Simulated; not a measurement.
# Te2Mo: convergence and level of theory in optics, part 2 of 2

Aim: to see which settings the spectrum of Te2Mo depends on, and what each costs.

DFT, PBE, plane-wave PAW, default files, scalar-relativistic, independent-particle optical response without local fields.

So far. Step 4 (Coarser mesh, 12×12×1): The static polarisability stays at 11.0 Å, the least direct gap stays at 1.08 eV, the onset stays at 1.08 eV and the strongest peak stays at 4.88 eV, in 38 % of the base run's time.

## 7. Line width, 0.3 eV

The broadening is typed; it stands in for lifetimes and for the finite mesh, and it sets peak heights.

The input, input.yaml:

```yaml
crystal:
  lattice:
    - [3.5550930992, 0.0, 0.0]
    - [5.3326396489, 3.0788009368, 0.0]
    - [0.0, 0.0, 18.62]
  atoms:
    - { symbol: Te, position: [0.0, 0.0, 0.5971056178] }
    - { symbol: Te, position: [0.0, 0.0, 0.4028943822] }
    - { symbol: Mo, position: [0.0, 0.6666666667, 0.5] }
kpoints:
  mp_grid: { grid: [15, 15, 1] }
scf:
  occupations: { method: fixed }
hamiltonian:
  xc: pbe
  pseudopotentials: { kind: paw }
output:
  optics:
    e_range: [0, 20]
    de: 0.05
    sigma: 0.3
    nscf_kmesh: { grid: [27, 27, 1] }
    bands: { spectra_wanted_up_to: 20 }
```

Run with:

```console
$ dft run input.yaml --threads 4 --pin off --max-ram 8192MiB --backend cpu --events-out ev --progress --plain --runs-dir out
```

Numbers of over 12 decimals in the logs are rounded to 6 here.

Output:

```text
[...]
Crystal: 3 atoms, lattice volume = 203.804 Å³
Basis set: ecut = 420 eV, 3957 PW (Γ)
Bands: 28, of which v1, the nominal top of the filled ones, is band 23 counted from 1 (22 counted from 0)
[...]
k-points: 27 of 225 (time reversal used)
[...]
SCF 1 converged in 10 iterations: F = -18916.729527 eV  dr2 = 6.12e-12
[...]
SCF converged after 10 iterations
Free energy (F): -18916.729527 eV
[...]
Fermi energy:    1.451622 eV
[...]
(head of the table of spectra)
# eps_inf(xx yy zz) = 8.469106 8.469106 4.475798
# eps_inf_bands = all
# eps_inf_summed_bands(xx yy zz) = 8.442997 8.442997 4.450040
# eps_inf_completed(xx yy zz) = 8.469106 8.469106 4.475798
# k_sum = mesh_cells
# eps2_relative_error = 0.0026
# eps_inf_relative_error = 0.0038
# f_sum_n_eff(xx yy zz) = 32.799780 32.799780 32.791395 of n_electrons = 46.000000
# f_sum_n_eff_momentum_only(xx yy zz) = 20.118657 20.118657 20.078573
# n_bands = 98
# n_bands_set_by = photon_energy
# valid_up_to_ev = 26.158032
# evaluated_top_ev = 92.200000
# all_electron_strengths = true
# band_completion = completed
# lanczos_steps = 6
# wanted_up_to_ev = 20.000000
# change_inside_cells = 0.0011 (estimated)
```

Wall time 76 s (4 threads of Arm Neoverse V2, shared host); peak memory 1.7 GiB; 5 min of CPU time.

Numbers from this step:

```
static polarisability along x                         : 11.07 Å
onset (0.5 % absorbance, or the direct gap if higher) : 1.078 eV
strongest absorbance peak                             : 3.007 eV
peak absorbance                                       : 20.76 %
least direct gap on the mesh                          : 1.078 eV
bands summed                                          : 98
spectra valid up to                                   : 26.16 eV
program's estimate of the k-sum error in Im epsilon   : 0.26 %
electrons in the f-sum                                : 32.80
```

The absorbance of the free sheet has structure finer than the step of the table below, so its rows give means over 0.5 eV, whole bins alone (the curve runs from 0 to 20 eV). Peaks (eV: height): base run 1.75: 16.1, 2.90: 22.0, 4.90: 22.9, 8.45: 20.9; line width, 0.3 eV 3.00: 20.8, 4.80: 20.3, 8.50: 19.0.

The runs together. The absorbance of the free sheet by photon energy; means over each step:

```
photon energy (eV)  base run (%)  line width, 0.3 eV (%)
               0.5        2.2e-4                  0.0304
               1.0          1.47                    1.57
               1.5          8.02                    7.88
               2.0          11.6                    11.6
               2.5          13.4                    14.0
               3.0          21.0                    20.3
               3.5          19.6                    19.4
               4.0          15.3                    16.2
               4.5          18.2                    18.2
               5.0          18.6                    17.8
               5.5          7.30                    8.44
               6.0          6.53                    6.45
               6.5          6.35                    6.43
               7.0          6.19                    6.45
               7.5          9.00                    9.10
               8.0          13.6                    14.0
               8.5          19.3                    18.4
               9.0          15.2                    15.5
               9.5          12.4                    12.4
              10.0          9.79                    9.88
              10.5          8.40                    8.58
              11.0          8.74                    8.51
              11.5          6.59                    6.94
              12.0          7.65                    7.49
              12.5          7.20                    7.15
              13.0          6.12                    6.22
              13.5          5.75                    5.67
              14.0          4.80                    4.85
              14.5          4.57                    4.55
              15.0          3.98                    3.94
              15.5          2.98                    3.06
              16.0          2.67                    2.73
              16.5          2.92                    2.88
              17.0          2.63                    2.62
              17.5          2.35                    2.34
              18.0          2.09                    2.10
              18.5          1.89                    1.92
              19.0          1.91                    1.87
              19.5          1.53                    1.57
```

The static polarisability goes from 11.0 to 11.1 Å, the least direct gap stays at 1.08 eV, the onset stays at 1.08 eV and the strongest peak, at 4.88 eV before, now lies at 3.01 eV (another peak of like height takes the lead), at about the same cost.

## 8. Spin-orbit coupling

Spin-orbit coupling splits p, d and f bands, most on heavy atoms, and doubles the states to solve for.

This step: DFT, PBE, plane-wave PAW, default files, with spin-orbit coupling, independent-particle optical response without local fields.

Edit input.yaml of step 7 so:

```diff
@@ -15,3 +15,6 @@
   xc: pbe
-  pseudopotentials: { kind: paw }
+  pseudopotentials: { kind: paw_fr }
+magnetization:
+  noncollinear: true
+  spin_orbit: true
 output:
@@ -20,3 +23,3 @@
     de: 0.05
-    sigma: 0.3
+    sigma: 0.15
     nscf_kmesh: { grid: [27, 27, 1] }
```

Output:

```text
[...]
Crystal: 3 atoms, lattice volume = 203.804 Å³
Basis set: ecut = 420 eV, 3957 PW (Γ)
Bands: 56, of which v1, the nominal top of the filled ones, is band 46 counted from 1 (45 counted from 0)
[...]
k-points: 27 of 225 (time reversal used)
[...]
SCF 1 converged in 12 iterations: F = -18923.320891 eV  dr2 = 1.77e-13
[...]
SCF converged after 12 iterations
Magnetization: |M| = 0.0000 μB,  M = (+0.0000, +0.0000, +0.0000) μB
[...]
Free energy (F): -18923.320891 eV
[...]
Fermi energy:    1.578733 eV
[...]
(head of the table of spectra)
# eps_inf(xx yy zz) = 8.529910 8.529910 4.466055
# eps_inf_bands = all
# eps_inf_summed_bands(xx yy zz) = 8.502430 8.502430 4.439100
# eps_inf_completed(xx yy zz) = 8.529910 8.529910 4.466055
# k_sum = mesh_cells
# eps2_relative_error = 0.0036
# eps_inf_relative_error = 0.0037
# f_sum_n_eff(xx yy zz) = 32.279490 32.279490 32.283319 of n_electrons = 46.000000
# f_sum_n_eff_momentum_only(xx yy zz) = 19.999485 19.999485 19.979201
# n_bands = 191
# n_bands_set_by = photon_energy
# valid_up_to_ev = 26.131426
# evaluated_top_ev = 90.650000
# all_electron_strengths = true
# band_completion = completed
# lanczos_steps = 7
# wanted_up_to_ev = 20.000000
# change_inside_cells = 0.0011 (estimated)
```

Wall time 9.7 min (4 threads); peak memory 5.2 GiB; 36 min of CPU time.

This step gave:

| Quantity | Value |
| --- | --- |
| static polarisability along x | 11.16 Å |
| onset (0.5 % absorbance, or the direct gap if higher) | 0.9441 eV |
| strongest absorbance peak | 4.693 eV |
| peak absorbance | 20.52 % |
| least direct gap on the mesh | 0.9441 eV |
| bands summed | 191 |
| spectra valid up to | 26.13 eV |
| program's estimate of the k-sum error in Im epsilon | 0.36 % |
| electrons in the f-sum | 32.28 |

The absorbance of the free sheet has structure finer than the step of the table below, so its rows give means over 1 eV, whole bins alone (the curve runs from 0 to 20 eV). Peaks (eV: height): base run 1.8: 16.1, 2.9: 22.0, 4.9: 22.9, 8.4: 20.9; spin-orbit coupling 1.8: 14.6, 3.5: 20.4, 4.7: 20.5, 8.4: 19.7.

The runs together. Table of absorbance of the free sheet by photon energy; means over each step:

```
photon energy (eV)  base run (%)  spin-orbit coupling (%)
                 1          1.94                     2.08
                 2          11.3                     12.2
                 3          19.3                     18.6
                 4          16.9                     16.2
                 5          16.2                     16.4
                 6          6.31                     6.73
                 7          6.66                     6.67
                 8          14.4                     14.2
                 9          15.6                     15.4
                10          9.89                     10.1
                11          8.25                     8.24
                12          7.29                     7.39
                13          6.32                     6.40
                14          4.89                     4.94
                15          3.90                     3.96
                16          2.78                     2.82
                17          2.61                     2.67
                18          2.11                     2.16
                19          1.83                     1.85
```

The static polarisability goes from 11.0 to 11.2 Å, the least direct gap goes from 1.08 to 0.944 eV, the onset goes from 1.08 to 0.944 eV and the strongest peak goes from 4.88 to 4.69 eV, at 7.0 times the base run's time.

## 9. The ladder

Missteps, static runs and runs along another axis are left out of this table.

Times are for 4 threads of Arm Neoverse V2, shared host. The runs compared:

```
no.                        run  strongest absorbance peak (eV)  onset (0.5 % absorbance, or the direct gap if higher) (eV)  static polarisability along x (Å)     time  memory (GiB)
  1                   spectrum                           4.885                                                       1.078                              10.99     83 s           1.7
  2      coarser mesh, 12×12×1                           4.885                                                       1.078                              10.98     31 s           1.2
  3  uniaxial strain, x -4.0 %                           3.403                                                       1.219                              10.61  3.3 min           3.4
  4         line width, 0.3 eV                           3.007                                                       1.078                              11.07     76 s           1.7
  5        spin-orbit coupling                           4.693                                                      0.9441                              11.16  9.7 min           5.2
```

## 10. Outcome

```json
{"static polarisability along x": "11.0 Å", "onset (0.5 % absorbance, or the direct gap if higher)": "1.08 eV", "strongest absorbance peak": "4.88 eV", "peak absorbance": "23.0 %"}
```

**Reading.** The static polarisability, missteps apart, moves most in “uniaxial strain, x -4.0 %” (-3 %) and “spin-orbit coupling” (+2 %). It changes by under 1 % in “line width, 0.3 eV” and “coarser mesh, 12×12×1”. Lines 0.15 eV wide carry a tail of absorption under the direct gap, past the threshold already at 0.96 eV. Excitons and phonon-assisted transitions are missing, and so are local fields; PBE gaps are as a rule too small, which pulls the onset down and the polarisability up. In the base run ε includes the program's bounded estimate of what the bands above those summed add. Spin-orbit coupling is left out of the base run although heavy atoms are present. In the base run the cell is 18.6 Å high, and the in-plane polarisability is (ε − 1) times that height over 4π; a run in another cell uses its own height. Besides steps told in other documents, this task had 1 step that the program refused or didn't finish; those not told in a step above aren't shown.

[Logs are printed without paths, hosts, clocks, repeated set-up lines and the standing remarks that a program may print on its own settings, such as how far it seeks lower states.]

[Hosts, paths, dates, database ids (printed as entryN), source tags and the programs' standing remarks are cut or masked in the printed files.]
